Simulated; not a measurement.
**Hybrid functionals on amorphous Si0.9Ge0.1 (71 atoms)**

What does exact exchange change in amorphous Si0.9Ge0.1 (71 atoms)?

Calculated with an electronic-structure code; Kohn-Sham DFT, PBE, PAW (set soft_2), plane waves.

Report form: the programs' logs are mostly left out.

In doubt: the hybrid run may have settled on a false gap or state (steps 3, 6, 8), so the values of those runs are not to be relied on; a hybrid run on one k-point (steps 3, 6, 8), which bears on gaps, levels and energies.

### 1. The starting structure

The cell holds 71 atoms: 64 Si and 7 Ge. Its edges and angles: a = 11.462 Å, b = 11.462 Å, c = 11.462 Å, α = 90.0°, β = 90.0°, γ = 90.0°. 71 atoms (64 Si, 7 Ge) placed at random at 2.54 g/cm³, melted at 3500 K for 10 ps at fixed volume with the Tersoff potential (Tersoff, Phys. Rev. B 39, 5566 (1989)). Quenched from 3500 K to 300 K at 100 K/ps and fixed volume, held 5 ps.

Limits known from the start: The quench rate of 100 K/ps is many orders above laboratory rates, so the cell is likely richer in defects and strain than a real sample. The network of bonds at the start is that of the classical potential that made the cell, and needn't be the one that DFT or experiment would give. Only the Γ point is sampled, in a cell whose shortest periodic width is 11 Å.

### 2. Plane-wave single point

The first run fixes the reference, at a cutoff of 420 eV.

Input file input.yaml:

```yaml
crystal:
  lattice:
    - [11.4616, 0.0, 0.0]
    - [0.0, 11.4616, 0.0]
    - [0.0, 0.0, 11.4616]
  atoms:
    - { symbol: Si, position: [0.02413, 0.66637, 0.88462] }
    - { symbol: Si, position: [0.488, 0.76185, 0.5122] }
    - { symbol: Si, position: [0.06681, 0.3376, 0.22424] }
    - { symbol: Si, position: [0.59847, 0.56246, 0.91641] }
    - { symbol: Si, position: [0.74813, 0.54738, 0.51892] }
    - { symbol: Si, position: [0.50182, 0.79284, 0.11775] }
    - { symbol: Si, position: [0.58356, 0.97429, 0.04151] }
    - { symbol: Si, position: [0.32502, 0.61986, 0.48732] }
[... 59 atom lines left out ...]
    - { symbol: Ge, position: [0.31004, 0.88157, 0.86225] }
    - { symbol: Ge, position: [0.91511, 0.18644, 0.2588] }
    - { symbol: Ge, position: [0.38195, 0.36698, 0.15006] }
    - { symbol: Ge, position: [0.70972, 0.92377, 0.34] }
kpoints:
  mp_grid: { grid: [1, 1, 1] }
hamiltonian:
  xc: pbe
scf:
  occupations: { method: gaussian, width: 0.025 }
output:
  forces: true
  stress: true
  populations: true
  dos:
    method: { smearing: { sigma: 0.08 } }
    de: 0.1
    projected: { site_lists: { Ge: [Ge], Si: [Si] } }
  eigenvalues: true
  write_density: true
  write_potential: true
  volumetric_format: npy
```

Command:

```console
> dft run input.yaml --threads 4 --pin off --max-ram 8192MiB --backend cpu --events-out ev --progress --plain --runs-dir out
```

Wall time 17 s (4 threads of Arm Neoverse V1, shared host); peak memory 1.5 GiB; 65 s of CPU time.

Read from the output:

```
free energy                             : -70727.7093 eV
free energy per atom                    : -996.1649 eV/atom
SCF cycles                              : 11
pressure                                : -1.484 GPa
r.m.s. force component                  : 0.4566 eV/Å
longest force                           : 1.659 eV/Å
Fermi energy                            : 6.163 eV
levels partly filled by over 2 per cent : 2
spilling of the projection              : 0.009588
```

The r.m.s. force component of 0.46 eV/Å and the pressure of -1.5 GPa set the scale for the differences below.

### 3. Functional HSE06

HSE06 mixes in a quarter of exact exchange at short range, which counters self-interaction, at a higher cost.

This step: Kohn-Sham DFT, HSE06, PAW (set soft_2), plane waves.

input.yaml: that of step 2 with these lines changed.

```diff
@@ -10,3 +10,3 @@
 hamiltonian:
-  xc: pbe
+  xc: hse06
 scf:
@@ -22,4 +22 @@
   eigenvalues: true
-  write_density: true
-  write_potential: true
-  volumetric_format: npy
```

Run time: 6 min. Hardware: 4 threads; peak memory 3.6 GiB.

The program notes that the gap may close elsewhere in the zone, the gap was narrow in the semilocal warm-up, the exchange threshold is loose for the stress and the SCF threshold is loose for the stress.

Forces differ from the reference by 90 meV/Å r.m.s., 20 % of their size; the pressure by -1.7 GPa. It took 6 min and 66 cycles; the reference's time can't be set against it, since the two runs asked for unlike analyses.

The run gave:

- free energy: -70759.1423 eV
- free energy per atom: -996.6076 eV/atom
- SCF cycles: 66
- pressure: -3.168 GPa
- r.m.s. force component: 0.5054 eV/Å
- longest force: 1.902 eV/Å
- Fermi energy: 6.14 eV
- gap (highest filled to lowest empty level): 0.1861 eV
- spilling of the projection: 0.00967

Length of the force by element and coordination:

```
element  coordination  atoms  mean length of the force (eV/Å)  spread  least   most
     Ge           all      7                            0.597   0.226  0.272   1.02
     Ge             4      5                            0.552   0.251  0.272   1.02
     Ge             5      2                            0.708  0.0604  0.648  0.768
     Si           all     64                            0.810   0.386  0.185   1.90
     Si             4     46                            0.772   0.367  0.185   1.81
     Si             5     16                            0.957   0.413  0.430   1.90
     Si             6      2                            0.517  0.0549  0.462  0.572
```

Löwdin charges by element and coordination (they lack the spilled electrons, 0.048 e an atom on average):

```
element  coordination  atoms  mean charge (e)  spread    least    most
     Ge           all      7          -3.0e-4  0.0434  -0.0543  0.0786
     Ge             4      5          -0.0157  0.0339  -0.0543  0.0421
     Ge             5      2           0.0381  0.0404  -0.0023  0.0786
     Si           all     64           0.0535  0.0413  -0.0501   0.130
     Si             4     46            0.063  0.0355  -1.0e-4   0.130
     Si             5     16           0.0249  0.0458  -0.0501   0.111
     Si             6      2           0.0653  0.0076   0.0577  0.0729
```

Density of states as counts of states in windows of 1 eV (from the Fermi level), total and the larger projections:

```
from (eV)  to (eV)  total  Si p  Si s  Ge p
      -14      -13    4.0   0.6   2.8   0.0
      -13      -12   11.7   2.9   7.4   0.4
      -12      -11   22.2   6.5  13.2   0.7
      -11      -10   14.5   4.8   8.2   0.4
      -10       -9   16.0   5.5   8.7   0.5
       -9       -8   23.3   9.0  12.0   0.9
       -8       -7   16.5   7.6   7.3   0.8
       -7       -6   15.2   8.6   5.2   0.9
       -6       -5   18.8  13.4   3.6   1.2
       -5       -4   23.7  18.9   2.6   1.8
       -4       -3   31.0  24.7   3.0   2.6
       -3       -2   40.9  33.5   2.9   3.5
       -2       -1   26.9  20.9   2.5   2.6
       -1        0   19.0  13.8   2.4   1.7
        0        1   20.0  12.9   3.7   1.9
        1        2   28.0  17.1   5.4   1.9
        2        3   31.9  19.0   5.3   2.0
        3        4   39.1  22.3   5.4   2.4
```

The curve was stored every 0.10 eV, coarse against its broadening of 0.08 eV, so these counts are rough.

The stored curve holds about 284 of the 354 electrons; the rest, give or take the few that broadening carries across the Fermi level, lie in deeper levels below its range.

The levels nearest the highest filled one (over half full), pooled over k-points and spins:

```
level less the highest filled one (eV)  occupation
                                -0.559           2
                                -0.357           2
                                -0.333           2
                                -0.160           2
                                -0.124           2
                                     0           2
                                 0.186           0
                                 0.328           0
                                 0.399           0
                                 0.488           0
                                 0.599           0
                                 0.638           0
```

### 4. Functional r2SCAN (500 eV)

The meta-GGA r2SCAN uses the kinetic energy density as well as the density and its gradient. Besides, the cutoff goes from 420 to 500 eV.

This step: Kohn-Sham DFT, r2SCAN, PAW (set soft_2), plane waves.

input.yaml: that of step 3 with these lines changed.

```diff
@@ -10,3 +10,3 @@
 hamiltonian:
-  xc: hse06
+  xc: r2scan
 scf:
```

Wall time 59 s (4 threads); peak memory 4 GiB; 3.8 min of CPU time.

Forces differ from the reference by 73 meV/Å r.m.s., 16 % of their size; the pressure by -1.3 GPa. It took 59 s and 12 cycles; the reference's time can't be set against it, since the two runs asked for unlike analyses.

### 5. Functional LDA

LDA has no gradient correction and tends to overbind.

This step: Kohn-Sham DFT, LDA, PAW (set soft_2), plane waves.

input.yaml: that of step 4 with these lines changed.

```diff
@@ -10,3 +10,3 @@
 hamiltonian:
-  xc: r2scan
+  xc: lda
 scf:
```

Wall time 14 s (4 threads); peak memory 1.4 GiB.

Forces differ from the reference by 40 meV/Å r.m.s., 8.7 % of their size; the pressure by -3.1 GPa.

### 6. Functional PBE0

PBE0 mixes in a quarter of exact exchange at all ranges.

This step: Kohn-Sham DFT, PBE0, PAW (set soft_2), plane waves.

input.yaml: that of step 5 with these lines changed.

```diff
@@ -10,3 +10,3 @@
 hamiltonian:
-  xc: lda
+  xc: pbe0
 scf:
```

Elapsed: 8.4 min, on 4 threads; peak memory 3.8 GiB; 32 min of CPU time.

The program notes that the stability of the SCF solution was not settled.

Forces differ from the reference by 104 meV/Å r.m.s., 23 % of their size; the pressure by -1.9 GPa. It took 8.4 min and 88 cycles; the reference's time can't be set against it, since the two runs asked for unlike analyses.

### 7. Functional PBEsol

PBEsol restores the gradient expansion of exchange for slowly varying densities and usually gives shorter bonds in solids than PBE.

This step: Kohn-Sham DFT, PBEsol, PAW (set soft_2), plane waves.

input.yaml: that of step 6 with these lines changed.

```diff
@@ -10,3 +10,3 @@
 hamiltonian:
-  xc: pbe0
+  xc: pbesol
 scf:
```

The job ended after 15 s (4 threads; peak memory 1.5 GiB; 57 s of CPU time).

Forces differ from the reference by 24 meV/Å r.m.s., 5.2 % of their size; the pressure by -1.9 GPa.

### 8. Functional B3LYP

B3LYP mixes in a fifth of exact exchange at all ranges, with LYP correlation.

This step: Kohn-Sham DFT, B3LYP, PAW (set soft_2), plane waves.

input.yaml: that of step 7 with these lines changed.

```diff
@@ -10,3 +10,3 @@
 hamiltonian:
-  xc: pbesol
+  xc: b3lyp
 scf:
```

Wall time 7 min (4 threads); peak memory 3.9 GiB.

Forces differ from the reference by 140 meV/Å r.m.s., 31 % of their size; the pressure by +1.4 GPa. It took 7 min and 76 cycles; the reference's time can't be set against it, since the two runs asked for unlike analyses.

### 9. The ladder side by side

Differences are against the plane-wave reference (Kohn-Sham DFT, PBE, PAW (set soft_2), plane waves), whose r.m.s. force component is 0.457 eV/Å. Times are for 4 threads of Arm Neoverse V1, shared host. The reference's time includes grids, which some other runs skip.

```
                       run  Δ force, r.m.s. (meV/Å)  share of r.m.s. force (%)  Δ pressure (GPa)  cycles     time  host memory (GiB)
                 reference                        -                          -                 -      11     17 s                1.5
          functional HSE06                     89.6                       19.6             -1.68      66    6 min                3.6
functional r2SCAN (500 eV)                     73.0                       16.0             -1.32      12     59 s                4.0
            functional LDA                     39.5                       8.65             -3.11      11     14 s                1.4
           functional PBE0                      104                       22.7             -1.92      88  8.4 min                3.8
         functional PBEsol                     23.9                       5.23             -1.88      11     15 s                1.5
          functional B3LYP                      140                       30.7              1.40      76    7 min                3.9
```

[end of part 1 of 2]

[Logs are printed without paths, hosts, clocks, repeated set-up lines and the standing remarks that a program may print on its own settings, such as how far it seeks lower states.]

[Hosts, paths, dates, database ids (printed as entryN), source tags and the programs' standing remarks are cut or masked in the printed files.]
